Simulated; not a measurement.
# Bands by layer and vacuum level of monolayer T-CdI2, part 2 of 2

Aim: the bands that angle-resolved photoemission would see on monolayer T-CdI2, and the vacuum level.

DFT, PBEsol, plane-wave PAW, default files, scalar-relativistic (the session's first sound run).

So far, gap on the k-mesh (eV): step 2 (relaxing the atoms, PBEsol) 2.57; step 3 (layer-resolved bands, DOS and potential, PBEsol) 2.57; step 4 (with spin–orbit coupling, PBEsol spin-orbit) 2.30.

## 5. Before relaxation

This step: DFT, PBEsol, plane-wave PAW, default files, scalar-relativistic.

The unrelaxed cell shows how much of the result comes from relaxation.

Contents of input.yaml:

```yaml
crystal:
  lattice:
    - [4.346328461, 0.0, 0.0]
    - [-2.173164231, 3.764030861, 0.0]
    - [0.0, 0.0, 18.4438929012]
  atoms:
    - { symbol: I, position: [0.333333333, 0.666666667, 0.593361334] }
    - { symbol: Cd, position: [0.0, 0.0, 0.499980657] }
    - { symbol: I, position: [0.666666667, 0.333333333, 0.406638666] }
kpoints:
  mp_grid: { grid: [6, 6, 1] }
scf:
  occupations: { method: fermi_dirac, width: 0.02 }
  n_extra_bands: 8
hamiltonian:
  xc: pbesol
  pseudopotentials: { kind: paw }
output:
  forces: true
  write_potential: true
  volumetric_format: []
  efg: { contact_densities: true }
  dos:
    projected: true
    de: 0.05
    e_range: [-30, 12]
    method: { smearing: { sigma: 0.12, scheme: gaussian } }
  eigenstates:
    kpoints:
      - [0.33333333, 0.33333333, 0.0]
      - [0.31666667, 0.31666667, 0.0]
      - [0.3, 0.3, 0.0]
      - [0.28333333, 0.28333333, 0.0]
      - [0.26666667, 0.26666667, 0.0]
      - [0.25, 0.25, 0.0]
      # [... 40 more points ...]
      - [0.36666667, 0.26666667, 0.0]
      - [0.35, 0.3, 0.0]
    e_range: [-8.0, 6.0]
    unfold:
      supercell_matrix: [[1, 0, 0], [0, 1, 0], [0, 0, 1]]
      layers:
        axis: 3
        edges: [0.189765, 0.429974, 0.45331, 0.54669, 0.570026, 0.810235]
```

Command:

```bash
dft run input.yaml --threads 2 --pin off --max-ram 4096MiB --backend cpu --events-out ev --progress --plain --runs-dir out
```

Wall time 23 s (2 threads of Arm Neoverse V2, shared host); peak memory 0.65 GiB; 45 s of CPU time.

This step gave:

```yaml
free_energy: -23050.2396 eV
fermi_energy: -0.8363 eV
symmetry_operations: 6
gap_on_the_k_mesh: 2.433 eV
share_of_occupied_states_in_no_projected_shell: 0.0091 of the occupied states in the window
ionisation_potential_upper_face: 6.472 eV
upper_vacuum_level_less_the_lowest_empty_level_kohn_sham_affinity: 4.038 eV
ionisation_potential_lower_face: 6.472 eV
```

A(k,E), total over k along the path and E. Zero: valence-band maximum.

Values in eV⁻¹, 12 rows by 16 columns, each cell a mean:
```
1.5 1.5 1.6 2.0 2.2 2.3 3.0 2.7 1.7 1.1 0.9 0.9 0.8 1.0 1.5 1.5
0.1 0.1 0.1 0.1 0.4 0.9 0.9 0.9 0.9 0.8 0.8 0.8 0.8 0.4 0.1 0.1
0.2 0.3 0.4 0.6 0.7 0.3 0.2 0.2 0.4 0.4 0.1 0.1 0.1 0.1 0.1 0.2
0.7 0.6 0.5 0.3 0.3 0.7 0.9 0.8 0.5 0.5 0.8 0.8 0.8 0.8 0.8 0.7
0.0 0.0 0.0 0.1 0.1 0.1 0.1 0.1 0.1 0.1 0.1 0.1 0.1 0.1 0.1 0.0
0.1 0.2 0.2 0.2 0.4 0.9 1.4 1.2 0.8 0.6 0.5 0.4 0.4 0.2 0.2 0.1
1.7 1.7 2.2 2.5 3.2 3.4 2.9 3.2 3.3 2.7 2.3 1.9 1.8 1.8 1.7 1.7
2.3 2.1 1.9 1.7 0.9 0.2 0.1 0.1 0.4 1.1 1.4 1.3 1.4 1.6 1.8 2.2
0.6 0.7 0.7 0.8 0.8 0.8 0.8 0.8 0.8 0.8 0.8 1.0 0.9 1.0 0.9 0.6
0.7 0.7 0.5 0.2 0.1 0.1 0.1 0.1 0.1 0.2 0.4 0.8 0.8 0.8 0.8 0.7
0.0 0.0 0.0 0.0 0.0 0.0 0.0 0.0 0.0 0.0 0.0 0.0 0.0 0.0 0.0 0.0
0.0 0.0 0.0 0.0 0.0 0.0 0.0 0.0 0.0 0.0 0.0 0.0 0.0 0.0 0.0 0.0
```
Columns: k along the path (Å⁻¹) from 0 to 2.28; rows upwards: E (eV) from -6.47 to 6.31.

Peaks of A(k,E) at the labelled points: for each region the eleven nearest the zero at most, each over 6 % of that point's highest, and the highest may be left out; weight and spread sum the levels within three half widths or 0.3 eV, so near peaks share levels. Peaks of the spectral function, the first 40 of 59 rows:

```tsv
point	weight on	E (eV)	A (1/eV)	weight near the peak	rms spread of levels (eV)
K	total	-3.43	3.231	1	0
K	total	-2.11	6.676	2	0.001
K	total	-1.79	3.809	1	0
K	total	-0.47	6.406	2	0
K	total	3.05	3.189	1	0
K	total	6.19	6.365	2	0
K	top	-3.43	0.712	0.219	0
K	top	-2.11	1.922	0.57	0
K	top	-1.79	1.338	0.364	0
K	top	-0.47	2.061	0.644	0
K	top	3.05	0.837	0.262	0
K	top	6.19	1.476	0.464	0
K	middle	-3.43	1.143	0.356	0
K	middle	-2.11	1.751	0.54	0.001
K	middle	-1.81	0.446	0.625	0.11
K	middle	-0.47	1.307	0.408	0
K	middle	3.05	1.192	0.374	0
K	middle	6.19	2.777	0.873	0
Γ	total	-3.07	3.197	1	0
Γ	total	-0.65	3.709	1	0
Γ	total	-0.25	7.435	4	0.123
Γ	total	-0.01	7.358	4	0.123
Γ	total	2.71	3.21	1	0
Γ	total	4.41	3.234	1	0
Γ	total	6.21	11.36	4	0.039
Γ	top	-3.07	0.732	0.228	0
Γ	top	-0.65	1.138	0.299	0
Γ	top	-0.25	2.643	1.437	0.123
Γ	top	-0.01	2.653	1.437	0.123
Γ	top	2.71	0.702	0.218	0
Γ	top	4.41	0.887	0.275	0
Γ	top	6.21	2.568	0.911	0.04
Γ	middle	-3.07	1.346	0.423	0
Γ	middle	-0.65	0.762	0.22	0
Γ	middle	-0.25	0.818	0.454	0.123
Γ	middle	-0.01	0.894	0.454	0.123
Γ	middle	2.71	1.094	0.343	0
Γ	middle	4.41	0.708	0.218	0
Γ	middle	6.21	3.373	1.078	0.018
M	total	-3.55	3.228	1	0
```

The DOS has structure finer than the step of the table below, so its rows give means over 1 eV, whole bins alone (the curve runs from -13.5 to 7.40 eV). Peaks (eV: height): total -11.2: 12.8, -7.2: 34.2, -0.5: 9.36, 7.0: 8.07; I 5p -2.3: 2.94, -1.7: 4.49, -1.3: 5.68, -0.5: 9.07; Cd 4d -7.2: 33.5; I 5s -11.2: 12.3; Cd 5s -3.4: 1.58, 2.9: 2.03.

* holds the states left over by the projection beside any projected weight of its own. Table of DOS by E, zero at the valence-band maximum; means over each step; values in states/eV/cell:

```tsv
E (eV)	total	I 5p	Cd 4d	I 5s	Cd 5s	Cd 5p*
-12	0.452	0.00330	6.6e-4	0.397	0.0507	3.2e-4
-11	3.55	0.0136	0.0795	3.39	0.0583	0.00527
-10	0	0	0	0	0	0
-9	0	0	0	0	0	0
-8	0.0674	0.00165	0.0656	1.5e-4	1.1e-5	5.7e-5
-7	9.93	0.135	9.71	0.0763	0.00359	0.00534
-6	0	0	0	0	0	0
-5	0	0	0	0	0	0
-4	0.356	0.209	0.00394	0.00511	0.136	0.00184
-3	1.84	1.16	0.0132	0.0729	0.579	0.0171
-2	2.49	2.36	0.0176	0.00565	0.00695	0.0922
-1	4.02	3.86	0.0349	0.00519	0.0110	0.102
0	3.30	3.21	0.0664	6.6e-4	0.00224	0.0185
1	0	0	0	0	0	0
2	0.126	0.0457	1.8e-4	0.00105	0.0695	0.00932
3	1.87	0.735	0.00121	0.0355	0.967	0.134
4	0.0457	3.9e-4	0	1.1e-4	3.0e-4	0.0449
5	0.846	0.0205	3.4e-5	0.00212	0.0175	0.805
6	4.02	0.0981	3.7e-4	0.00251	0.0228	3.90
```

Maxima picked by a test of local sharpness, so broad peaks and shoulders can be missing; peaks within 0.45 eV of a curve's cut are left out. Valence peaks, by row:

```tsv
photon energy (eV)	binding energy (eV)	height (% of the maximum within 13 eV)	main shell	its share (%)
21.2	3.324	19.78	I 5p	99.1
21.2	2.274	29.3	I 5p	99.38
21.2	1.624	43.04	I 5p	99.38
21.2	1.274	56.39	I 5p	99.49
21.2	0.4739	100	I 5p	99.11
150	11.22	27.15	I 5s	93.85
150	7.174	100	Cd 4d	98.11
150	3.324	13.16	I 5p	57.43
150	2.274	12.39	I 5p	90.61
150	1.274	22.61	I 5p	95.62
150	0.4739	40.23	I 5p	94.95
1487	11.22	11.81	I 5s	87.24
1487	7.174	100	Cd 4d	99.06
1487	3.324	7.785	I 5p	63.44
1487	2.274	8.236	I 5p	89.03
1487	1.274	14.92	I 5p	94.66
1487	0.4739	26.85	I 5p	92.9
5415	11.22	53.7	I 5s	96.33
5415	7.174	100	Cd 4d	95.96
5415	3.324	27.4	I 5p	64.03
5415	2.274	27.66	I 5p	94.16
5415	1.624	39.67	I 5p	96.43
5415	1.274	51.54	I 5p	97.35
5415	0.4739	90.88	I 5p	97.52
```

From the valence-band maximum. Table of planar mean, electrostatic potential by z:

```tsv
z (Å)	planar mean, electrostatic potential (eV)
0	6.47
1	6.47
2	6.47
3	6.47
4	6.47
5	6.44
6	5.88
7	0.608
8	-0.610
9	-1.69
10	-0.551
11	0.602
12	4.23
13	6.36
14	6.47
15	6.47
16	6.47
17	6.47
18	6.47
```

Spectra as before, but with a recipe of its own (widths, and in some runs the light), which changes peak heights and what is resolved: Gaussian 0.1 eV, Lorentzian 0.1 eV plus 0.08 times the binding energy, unpolarised light, analyser at 60°, emission 0° from the normal, Fermi edge at 300 K; some photon energies differ too.

Side by side:

```tsv
quantity	this run	base run	difference
ionisation potential, upper face (eV)	6.4718	6.4932	-0.0214
upper vacuum level less the lowest empty level (Kohn–Sham affinity) (eV)	4.0384	3.9204	0.118
gap on the k-mesh (eV)	2.4334	2.5728	-0.139
```

One result that differs is the gap on the k-mesh, 2.43 eV against 2.57 eV.

## 6. Spin texture

This step: DFT, PBEsol, plane-wave PAW, default files, with spin-orbit coupling.

Spinor states on a small grid round the zone centre. With an inversion centre and no moments every level is a pair of opposite spins, so no net spin is expected.

Contents of input.yaml:

```yaml
crystal:
  lattice:
    - [4.3463284613, 3.0e-10, 0.0]
    - [-2.1731642309, 3.7640308606, 0.0]
    - [0.0, 0.0, 18.4438929012]
  atoms:
    - { symbol: I, position: [0.3333333333, 0.6666666667, 0.5890638385] }
    - { symbol: Cd, position: [0.0, 0.0, 0.4999910077] }
    - { symbol: I, position: [0.6666666667, 0.3333333333, 0.4109258108] }
kpoints:
  mp_grid: { grid: [6, 6, 1] }
  band_path:
    path:
      - [-0.2766959, -0.1012777, 0.0]
      - [-0.2075219, -0.1358647, 0.0]
      - [-0.1383479, -0.1704517, 0.0]
      - [-0.069174, -0.2050387, 0.0]
      - [0.0, -0.2396256, 0.0]
      - [0.069174, -0.2742126, 0.0]
      # [... 73 more points ...]
      - [0.2075219, 0.1358647, 0.0]
      - [0.2766959, 0.1012777, 0.0]
    npoints: 1
scf:
  occupations: { method: fermi_dirac, width: 0.02 }
  n_extra_bands: 16
hamiltonian:
  xc: pbesol
  pseudopotentials: { kind: paw_fr }
output:
  forces: true
  write_potential: true
  volumetric_format: []
  fatbands: true
magnetization:
  noncollinear: true
  spin_orbit: true
```

It took 3.5 min on 2 threads; peak memory 1.9 GiB.

This step gave:

* free energy: -23058.8645 eV
* Fermi energy: -0.6348 eV
* symmetry operations: 12
* gap on the k-mesh: 2.296 eV
* ionisation potential, upper face: 6.181 eV
* upper vacuum level less the lowest empty level (Kohn–Sham affinity): 3.885 eV
* ionisation potential, lower face: 6.181 eV

The spin that the program lists for each member of a degenerate pair is arbitrary, and the pair's sum vanishes, so no texture is drawn.

## 7. What came out

| Quantity | Value |
| --- | --- |
| ionisation potential | 6.49 eV |
| electron affinity (Kohn–Sham) | 3.92 eV |

What this shows: The valence top of monolayer T-CdI2 lies 6.49 eV below the vacuum and the lowest empty level 3.92 eV without spin–orbit coupling (6.18 and 3.88 eV with it). The gap on the path is indirect, from a point between Γ and M to M; with spin–orbit coupling it is indirect, from Γ to M, 2.30 eV. At 1486.7 eV the valence spectrum has its highest listed peaks within 13 eV at 0.4 eV (I 5p) and 7.2 eV (Cd 4d). The shell named is the one with most of the intensity, cross sections included, not always the one with most states there. In the main run, from 1486.7 eV towards hard X-rays the I 5s share grows by 22 points, as its cross section falls more slowly with photon energy than those of the shells it gains on. With spin-orbit coupling on, the ionisation potential moves from 6.49 to 6.18 eV. With the starting positions, the ionisation potential moves from 6.49 to 6.47 eV. The structure comes from a computed Materials Project entry, not from a measurement. The in-plane lattice is the parent's, not this functional's own, and band edges are sensitive to such strain. Semilocal functionals put filled localised shells such as Cd 4d too near the top of the filled states. The affinity uses the Kohn–Sham gap, which is too small, so the true affinity is lower and the true ionisation potential usually higher.

[Logs are printed without paths, hosts, clocks, repeated set-up lines and the standing remarks that a program may print on its own settings, such as how far it seeks lower states.]

[Hosts, paths, dates, database ids (printed as entryN), source tags and the programs' standing remarks are cut or masked in the printed files.]

[Maps of the electrostatic potential energy from the program leave out the sawtooth potential of an applied field or a dipole correction, so their vacuum need not be flat; work functions include it.]
